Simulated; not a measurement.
**Band gap of MoS2 (layers cut from the bulk crystal) from density functionals to GW**

Aim: the gap of MoS2 (layers cut from the bulk crystal) at several levels of theory on one structure, with the time that each takes.

Program: an electronic-structure code. Level of theory: density functionals, hybrids and G0W0, plane waves, PAW. Results are calculated unless marked as measured.

### 1. The structure

The cell holds 3 atoms: 2 S and 1 Mo. Cell: a = 3.117 Å, b = 3.117 Å, c = 29.500 Å, α = 90.0°, β = 90.0°, γ = 120.0°. It derives from MoS2. Vacuum lies along c.

The structure was relaxed with PBEsol-D3(BJ). At the settings of the band run the largest force is still 0.05 eV/Å. The runs that relaxed it are not among those shown. The default PAW set here is soft_2. Its files were made with PBE. The Coulomb interaction is cut off across the vacuum.

### 2. PBEsol on the 9×9×1 mesh

The cheap functional maps the bands first; the places of the edges decide which points the dearer methods must see.

This step: DFT, PBEsol, plane waves, PAW.

input.yaml

```yaml
crystal:
  lattice:
    - [3.1169016631, 0.0, 0.0]
    - [-1.5584508316, 2.6993160213, 0.0]
    - [0.0, 0.0, 29.5]
  atoms:
    - { symbol: S, position: [0.75, 0.25, 0.4469784991] }
    - { symbol: Mo, position: [0.0833333333, 0.9166666667, 0.499998919] }
    - { symbol: S, position: [0.75, 0.25, 0.5530215009] }
  periodic: [true, true, false]
kpoints:
  mp_grid: { grid: [9, 9, 1] }
  band_path:
    path:
      - [0, 0, 0]
      - [0.5, 0, 0]
      - [0.3333333333333, 0.3333333333333, 0]
      - [0, 0, 0]
    npoints: 10
hamiltonian:
  xc: pbesol
scf:
  occupations: { method: fermi_dirac, width: 0.02 }
  n_extra_bands: 5
output:
  eigenvalues: true
  forces: true
  stress: true
  write_density: true
  write_potential: true
  elf: true
  volumetric_format: npy
```

Started as:

```bash
> dft run input.yaml --threads 3 --pin off --max-ram 92160MiB --backend cuda --events-out ev --progress --plain --runs-dir out --devices 1 --max-vram 13GiB
```

Numbers of over 12 decimals in the logs are rounded to 6 here.

Log:

```text
Warning: the atoms were moved onto the symmetric positions of the space group found under crystal.symmetry.tolerance 1.0e-5 (fractional; no operation is sought that the atoms, as they stand in a round, miss by more than twice it, and no atom is moved by as much as it), and the run uses the moved positions. Before a round's move an operation carried an atom to 4.25e-5 Å from where it should land, the largest such dist [...]
scf.n_extra_bands = 5 over 13 filled bands (N_el = 26.0): the run solves 18 bands
GPUs: using 1 of 1 available (devices: 1).
Engine: dft, x86_64-unknown-linux-gnu
Pseudopotentials: kind: paw
Pseudopotential: S, paw, valence charge 6, recommended cutoff 420 eV (normal), S.paw
Pseudopotential: Mo, paw, valence charge 14, recommended cutoff 420 eV (normal), Mo.paw
Functional definition: PBEsol
  exchange = pbesol_x
  correlation = pbesol_c
device memory: the entry about to start is reckoned to put 1.6 GiB on a device that reports 26.2 GiB free (of which the cap on the GPU budget leaves the run 13.0 GiB)
GPU FFT provider: cuFFT
GPU libraries: cuBLAS 13.8.2, cuFFT 12.4.0, cuSOLVER 12.3.4
Crystal: 3 atoms, lattice volume = 248.198 Å³
Basis set: ecut = 420 eV, 4803 PW (Γ), exchange–correlation on 48×48×400 points (8 copies of the dense FFT grid, shifted against one another)
Bands: 18, of which v1, the nominal top of the filled ones, is band 13 counted from 1 (12 counted from 0)
Symmetry: 12 space group operations
Space group: P-6m2 (ITA 187), of the structure as read, at distance tolerance 6.3e-5 Å
k-points: 12 of 81 (time reversal used)
Non-local potential: S, projectors of the file, l = 0: 2, l = 1: 2, l = 2: 2
Non-local potential: Mo, projectors of the file, l = 0: 3, l = 1: 2, l = 2: 2, l = 3: 1
PAW form: soft (Blöchl's): semilocal exchange-correlation on the pseudo side does not see the compensation charge
PAW frozen core: S, regenerated for the run's functional, and the local potential with it (the file was generated under x = pbe(κ = 0.804, μ = 0.219515), c = pbe(β = 0.066725))
PAW frozen core: Mo, regenerated for the run's functional, and the local potential with it (the file was generated under x = pbe(κ = 0.804, μ = 0.219515), c = pbe(β = 0.066725))
PAW one-centre angular grid: S, 110 points (default); XC on 64 Gauss nodes
PAW one-centre angular grid: Mo, 590 points (default); XC on 64 Gauss nodes
Initial density: superposition of atomic densities (neutral atoms: chi_scale 0, normalization atom), corrected by the library's trained network
Initial wavefunctions: pseudopotential atomic-orbital guess
GPU buffer pool allocated for 115200 grid points (all kernels)
GPU transforms: local potential and band sums: pruned to the plane-wave sphere, on 24×24×200
Functional: x = pbesol(κ = 0.804, μ = 0.123457), c = pbesol(β = 0.046)
SCF iter   1: F=—  HF=-6670.133663 eV  |F-HF|=—  |Δ(HF+E_count)|=         —  Δρ=3.44e-3  dr2=4.02e-2  ethr=1.77e-3  ⟨swp⟩=17.1  Hψ=2359  notcnv=0
preconditioner: auto → none  [insulator: Δε(μ)=1.895 eV  Ē_g=9.004 eV  σ=0.020 eV  W_gap=1.00  n_scr=16 (ndim 8)  ℏωp=10.0 eV  f_vac=0.761  D(μ)=0.00/eV (n_scr^D=0)  ε∞_Penn≈2.2]
SCF iter   2: F=—  HF=-6670.157401 eV  |F-HF|=—  |Δ(HF+E_count)|=   2.37e-2  Δρ=4.61e-3  dr2=1.66e-1  ethr=1.54e-4  ⟨swp⟩=4.6  Hψ=651  notcnv=0  defer=12
SCF iter   3: F=—  HF=-6670.135337 eV  |F-HF|=—  |Δ(HF+E_count)|=   2.21e-2  Δρ=1.32e-3  dr2=4.43e-3  ethr=1.54e-4  ⟨swp⟩=3.2  Hψ=394  notcnv=0  defer=12
SCF iter   4: F=—  HF=-6670.136542 eV  |F-HF|=—  |Δ(HF+E_count)|=   1.21e-3  Δρ=3.39e-4  dr2=1.85e-4  ethr=1.70e-5  ⟨swp⟩=2.8  Hψ=508  notcnv=0  defer=12
SCF iter   5: F=—  HF=-6670.136691 eV  |F-HF|=—  |Δ(HF+E_count)|=   1.48e-4  Δρ=6.99e-5  dr2=1.64e-5  ethr=7.13e-7  ⟨swp⟩=3.5  Hψ=468  notcnv=0  defer=12
SCF iter   6: F=—  HF=-6670.136655 eV  |F-HF|=—  |Δ(HF+E_count)|=   3.61e-5  Δρ=2.69e-5  dr2=3.19e-6  ethr=6.30e-8  ⟨swp⟩=3.2  Hψ=414  notcnv=0  defer=12
SCF iter   7: F=—  HF=-6670.136654 eV  |F-HF|=—  |Δ(HF+E_count)|=   2.07e-7  Δρ=6.98e-6  dr2=1.07e-7  ethr=1.23e-8  ⟨swp⟩=2.9  Hψ=354  notcnv=0  defer=12
SCF iter   8: F=-6670.136654 eV  HF=-6670.136654 eV  |F-HF|=5.53e-9  |Δ(HF+E_count)|=   4.77e-8  Δρ=7.64e-7  dr2=7.48e-10  ethr=3.85e-10  ⟨swp⟩=26.0  Hψ=2553  notcnv=0
SCF 1 converged in 8 iterations: F = -6670.136654 eV  dr2 = 7.48e-10
[...]
device memory: the entry about to start is reckoned to put 1.5 GiB on a device that reports 26.4 GiB free (of which the cap on the GPU budget leaves the run 13.0 GiB)
NSCF: frozen V_eff on 31 k-points, pencils in batches of 32, up to order 80
SCF converged after 8 iterations
Free energy (F): -6670.136654 eV
Harris-Foulkes:  -6670.136654 eV  (|F-HF|=5.53e-9)
Internal energy: -6670.136654 eV  (E = F + TS)
E sigma→0 (E₀):  -6670.136654 eV
Fermi energy:    -4.989515 eV
--- Per-component energies (eV) ---
  E_band       = -576.473457
  E_kinetic    = 657.635025
  E_local      = -45016.408996  (includes V_loc(G=0)·N_el)
  E_nonlocal   = 201.464441
  E_hartree    = 22070.348652
  E_xc         = -376.064233
  E_vxc        = -405.044498  (∫ρ·V_xc dr)
  E_paw        = -4311.981036  (= ΣΔE_a)
  E_vpaw       = -154.815587  (= ΣTr[D̂ρ^β])
  E_aug_tail   = 0.000033  (compensation charges beyond the density's cutoff)
  E_ewald      = 20104.536261
  E_core_change = 0.333198  (= ΣΔE_core)
  E_smearing   = -0.000000  (= −TS)
  E_closure    = -0.000000  (closes the sum)
  Σ components = -6670.136654   (vs F -6670.136654, Δ=0.00e0)
--- Forces (eV/Å), atoms counted from 1 ---
  atom   1  S     -0.00000000     0.00000000    -0.05034272
  atom   2  Mo     0.00000000     0.00000000     0.00000000
  atom   3  S      0.00000000     0.00000000     0.05034272
  max |Σ_I F_I| component: 7.86e-17 eV/Å
--- 2D stress c σ (N/m, compression-positive) ---
        1.454806       0.000000       0.000000
        0.000000       1.454806       0.000000
        0.000000       0.000000       0.000000
  P = ½ c Tr σ = 1.4548 N/m
--- Band table (eV; the first three rows and the last of 12) ---
  k-point 0: bands = [... 9 lower, -7.8750, -7.3541, -7.3541, -6.1013, -2.9855, -2.9855, -2.7230, -2.7230, ... 1 higher]
  k-point 1: bands = [... 9 lower, -8.3217, -7.6549, -7.0176, -6.1754, -3.2442, -3.2004, -2.9403, -2.6625, ... 1 higher]
  k-point 2: bands = [... 9 lower, -8.2619, -7.7810, -7.1946, -6.6074, -3.7530, -3.3447, -3.0281, -2.0579, ... 1 higher]
  k-point 11: bands = [... 9 lower, -9.5147, -8.9436, -8.1761, -5.9366, -4.0413, -2.9300, -2.1769, -0.7013, ... 1 higher]
```

Run time: 9.3 s. Hardware: 1 × NVIDIA H100 80GB HBM3 (shared by 6 runs) with 3 threads of AMD EPYC 7R13 (Zen 3), shared host; peak memory 1 GiB.

This step gave:

- filled bands: 13
- gap: 1.895 eV
- valence top at: K
- conduction bottom at: K
- least direct gap: 1.895 eV
- cell height: 29.5 Å
- thickness between outer atoms: 3.128 Å
- ionisation potential (top face): 5.937 eV
- electron affinity (top face): 4.041 eV

The gap is direct, at (0.333, 0.333, 0.000).

### 3. PBEsol+SOC on the 9×9×1 mesh

The many-body steps leave out spin-orbit coupling, so its effect is taken from a two-component run, with twice the bands.

This step: DFT, PBEsol with spin-orbit coupling, plane waves, PAW.

input.yaml, the sections that differ from step 2:

```yaml
kpoints:
  mp_grid: { grid: [9, 9, 1] }
  band_path:
    path: [[0.0, 0.0, 0.0], [0.5, 0.0, 0.0], [0.3333333333, 0.3333333333, 0.0]]
    npoints: 1
scf:
  occupations: { method: fixed }
  n_extra_bands: 10
magnetization:
  noncollinear: true
  spin_orbit: true
# crystal, hamiltonian, output: as in step 2
```

Log:

```text
[...]
GPUs: using 1 of 1 available (devices: 1).
[...]
non-collinear run that drives no moment, with spin-orbit: no starting moment large enough to seed its density (crystal.atoms[].spin), no starting occupations that ask for one, no magnetisation constraint and no magnetic field, so the semilocal B_xc is pinned to zero
[...]
GPU FFT provider: cuFFT
GPU libraries: cuBLAS 13.8.2, cuFFT 12.4.0, cuSOLVER 12.3.4
Crystal: 3 atoms, lattice volume = 248.198 Å³
Basis set: ecut = 420 eV, 4803 PW (Γ), exchange–correlation on 48×48×400 points (8 copies of the dense FFT grid, shifted against one another)
Bands: 36, of which v1, the nominal top of the filled ones, is band 26 counted from 1 (25 counted from 0)
Symmetry: 12 space group operations + 12 with time reversal
[...]
k-points: 12 of 81 (time reversal used)
[...]
Fermi energy:    -5.863242 eV
[...]
--- Forces (eV/Å), atoms counted from 1 ---
  atom   1  S     -0.00000000     0.00000000    -0.05123203
  atom   2  Mo    -0.00000000     0.00000000     0.00000000
  atom   3  S     -0.00000000     0.00000000     0.05123203
  max |Σ_I F_I| component: 5.32e-17 eV/Å
--- 2D stress c σ (N/m, compression-positive) ---
        1.456048       0.000000       0.000000
        0.000000       1.456048       0.000000
        0.000000       0.000000       0.000000
  P = ½ c Tr σ = 1.4560 N/m
--- Band table (eV; the first three rows and the last of 12) ---
  k-point 0: bands = [... 22 lower, -7.3111, -7.3111, -6.0954, -6.0954, -3.0279, -3.0279, -2.9466, -2.9466, ... 6 higher]
  k-point 1: bands = [... 22 lower, -7.0181, -7.0181, -6.1707, -6.1707, -3.2563, -3.2563, -3.1891, -3.1891, ... 6 higher]
  k-point 2: bands = [... 22 lower, -7.1943, -7.1943, -6.6040, -6.6040, -3.7551, -3.7551, -3.3434, -3.3434, ... 6 higher]
  k-point 11: bands = [... 22 lower, -8.1885, -8.1653, -6.0070, -5.8632, -4.0444, -4.0421, -2.9433, -2.9102, ... 6 higher]
[key lines of the parts left out:]
SCF converged after 10 iterations
Magnetization: |M| = 0.0000 μB,  M = (+0.0000, +0.0000, +0.0000) μB
Free energy (F): -6671.291748 eV
```

Elapsed: 14 s, on 1 × NVIDIA H100 80GB HBM3 (shared by 6 runs) with 3 threads; peak memory 1.1 GiB.

This step gave:

```yaml
gap: 1.819 eV
valence_top_at: K
conduction_bottom_at: K
least_direct_gap: 1.819 eV
cell_height: 29.5 Å
thickness_between_outer_atoms: 3.128 Å
ionisation_potential_top_face: 5.863 eV
electron_affinity_top_face: 4.044 eV
```

The gap stands −0.08 eV against PBEsol.

### 4. HSE06 on the 9×9×1 mesh

HSE06 mixes in a quarter of exact exchange at short range. Exchange couples all pairs of k points, which makes a full band path dear, so levels are read on the mesh and at chosen points.

This step: DFT, HSE06, plane waves, PAW.

input.yaml, as its differences from that of step 3:

```diff
@@ -16,13 +16,8 @@
 hamiltonian:
-  xc: pbesol
+  xc: hse06
 scf:
   occupations: { method: fixed }
-  n_extra_bands: 10
-magnetization:
-  noncollinear: true
-  spin_orbit: true
+  n_extra_bands: 5
 output:
   eigenvalues: true
-  forces: true
-  stress: true
   write_density: true
```

Log:

```text
[...]
GPUs: using 1 of 1 available (devices: 1).
[...]
davidson cushion auto → on  (no smearing: the cushion is to keep the highest requested band from converging to the state above it; pin scf.eigensolver.cushion to override)
[...]
GPU FFT provider: cuFFT
GPU libraries: cuBLAS 13.8.2, cuFFT 12.4.0, cuSOLVER 12.3.4
Crystal: 3 atoms, lattice volume = 248.198 Å³
Basis set: ecut = 420 eV, 4803 PW (Γ)
[...]
k-point 0: bands = [... 9 lower, -8.6226, -7.9359, -7.9359, -6.5487, -2.6318, -2.6318, -2.3888, -2.3888, ... 1 higher]
  k-point 1: bands = [... 9 lower, -9.1019, -8.2727, -7.6494, -6.6436, -2.9501, -2.8404, -2.6325, -2.2721, ... 1 higher]
  k-point 2: bands = [... 9 lower, -8.9603, -8.5017, -7.8792, -7.1283, -3.5019, -3.0803, -2.6391, -1.5938, ... 1 higher]
  k-point 11: bands = [... 9 lower, -10.4767, -9.7579, -9.0060, -6.3192, -3.9268, -2.5021, -1.7692, -0.0589, ... 1 higher]
  the weakly bound empty levels are not read free of the cell's end (exact_exchange)
[key lines of the parts left out:]
Free energy (F): -6765.823250 eV
Fermi energy:    -6.319222 eV
```

Wall time 43 s (1 × NVIDIA H100 80GB HBM3 (shared by 6 runs) with 3 threads); peak memory 1.9 GiB; 39 s of CPU time.

This step gave:

- gap: 2.392 eV
- valence top at: K
- conduction bottom at: K
- least direct gap: 2.392 eV
- ionisation potential (top face): 6.319 eV
- electron affinity (top face): 3.927 eV

The gap stands +0.50 eV against PBEsol.

### 5. G0W0@PBEsol, 9×9×1 mesh, 330 empty bands, screening to 70 eV

Now the one-shot GW correction: screening in the RPA, then the self-energy of the levels asked for.

This step: G0W0 on PBEsol, plane waves, PAW.

input.yaml

```yaml
crystal:
  lattice:
    - [3.1169016631, 0.0, 0.0]
    - [-1.5584508316, 2.6993160213, 0.0]
    - [0.0, 0.0, 29.5]
  atoms:
    - { symbol: S, position: [0.75, 0.25, 0.4469784991] }
    - { symbol: Mo, position: [0.0833333333, 0.9166666667, 0.499998919] }
    - { symbol: S, position: [0.75, 0.25, 0.5530215009] }
  periodic: [true, true, false]
kpoints:
  mp_grid: { grid: [9, 9, 1] }
hamiltonian:
  xc: pbesol
scf:
  occupations: { method: fixed }
  convergence: { dr2_threshold: 1.0e-10 }
gw:
  n_empty_bands: 330
  ecut_chi: 70.0
  qp_bands: [v2, c2]
  qp_kpoints: band_edges
  screening: { model: contour_deformation }
```

Log:

```text
[...]
GPUs: using 1 of 1 available (devices: 1).
[...]
GPU FFT provider: cuFFT
GPU libraries: cuBLAS 13.8.2, cuFFT 12.4.0, cuSOLVER 12.3.4
Crystal: 3 atoms, lattice volume = 248.198 Å³
Basis set: ecut = 420 eV, 4803 PW (Γ)
Bands: 17, of which v1, the nominal top of the filled ones, is band 13 counted from 1 (12 counted from 0)
[... 1 set-up line as in the run before ...]
[...]
1    15     -3.2003   -13.7418    -4.0069   -18.6115  0.7333    -2.3167    -2.3375  root
[...]
11    12     -8.1760   -19.9780     2.8176   -16.9117  0.6935    -8.4271    -8.4247  root
    11    13     -5.9366   -19.2345     0.4839   -18.8721  0.7295    -5.8153    -5.8151  root
    11    14     -4.0413   -16.1551    -3.6222   -20.6779  0.7271    -3.1202    -3.1407  root
    11    15     -2.9299   -12.5249    -4.2858   -17.6781  0.7314    -2.0394    -2.0625  root
[key lines of the parts left out:]
SCF converged after 10 iterations
Free energy (F): -6670.136697 eV
Fermi energy:    -5.936557 eV
```

Run time: 81 s. Hardware: 1 × NVIDIA H100 80GB HBM3 (shared by 6 runs) with 3 threads; peak memory 1.6 GiB; 2.1 min of CPU time.

This step gave:

```yaml
bands_summed: 343
plane_waves_in_the_screening_matrix: 317
g0w0_gap_on_the_mesh: 2.638 eV
k_of_the_valence_top: 0.3333, 0.3333, 0
k_of_the_conduction_bottom: 0.1111, 0.2222, 0
starting_gap_on_the_mesh: 1.895 eV
least_direct_g0w0_gap_on_the_computed_points: 2.674 eV
```

The gap on the mesh goes from 1.90 eV to 2.64 eV, a correction of +0.74 eV, though a band edge has moved to another state.

### 6. The ladder

Times are wall times on 1 × NVIDIA H100 80GB HBM3 (shared by 6 runs) with 3 threads of AMD EPYC 7R13 (Zen 3), shared host, good to a factor of about two. G0W0 rows are gaps on the mesh, lowered by the amount that the mesh misses the start's edges, a rough step that assumes the same correction there, and left as they are where G0W0 moved an edge. Each GW time includes its own self-consistent start, and the row with a band path holds that path's cost.

| level | mesh | empty bands, cutoff | gap (eV) | least direct gap (eV) | time |
| --- | --- | --- | --- | --- | --- |
| PBEsol | 9×9×1 | - | 1.90 | 1.90 | 9.3 s |
| PBEsol+SOC | 9×9×1 | - | 1.82 | 1.82 | 14 s |
| HSE06 | 9×9×1 | - | 2.39 | 2.39 | 43 s |
| G0W0@PBEsol | 9×9×1 | 330, 70 eV | 2.64 | - | 81 s |

### 7. Outcome

```json
{
  "PBEsol": "1.90 eV",
  "PBEsol+SOC": "1.82 eV",
  "HSE06": "2.39 eV",
  "G0W0@PBEsol": "2.64 eV (343 bands)",
  "how G0W0 is read": "gap on the mesh, lowered by the amount that the mesh misses the start's edges, a rough step that assumes the same correction there",
  "known limits": "not at the basis limit; coarse mesh for a sheet; no spin-orbit coupling"
}
```

What this shows: The lowest rung within 0.25 eV of G0W0@PBEsol is HSE06 (2.39 eV). Of the functionals, HSE06 lies nearest G0W0@PBEsol (−0.25 eV). Spin-orbit coupling changes the PBEsol gap by −0.08 eV; only rows marked SOC hold it. G0W0 puts an edge on another state, which the coupling can shift by another amount. Bands and cutoff are finite, so the gap is not at the basis limit. The miss can reach some tenths of an eV and take either sign; the mesh is an error of its own. The mesh in the plane is coarse for a sheet; gap and any exciton binding can still move on denser ones.

[Paths, hosts, dates, memory and timing lines, banners, echoed tables and standing remarks are left out of the program output.]

[Logs are printed without paths, hosts, clocks, repeated set-up lines and the standing remarks that a program may print on its own settings, such as how far it seeks lower states.]

[Runs of the session that timed out or met a known fault of the program may be left out.]

[Cells called generated may have been cut or substituted from an entry of the Crystallography Open Database or the Materials Project.]

[Hosts, paths, dates, database ids (printed as entryN), source tags and the programs' standing remarks are cut or masked in the printed files.]
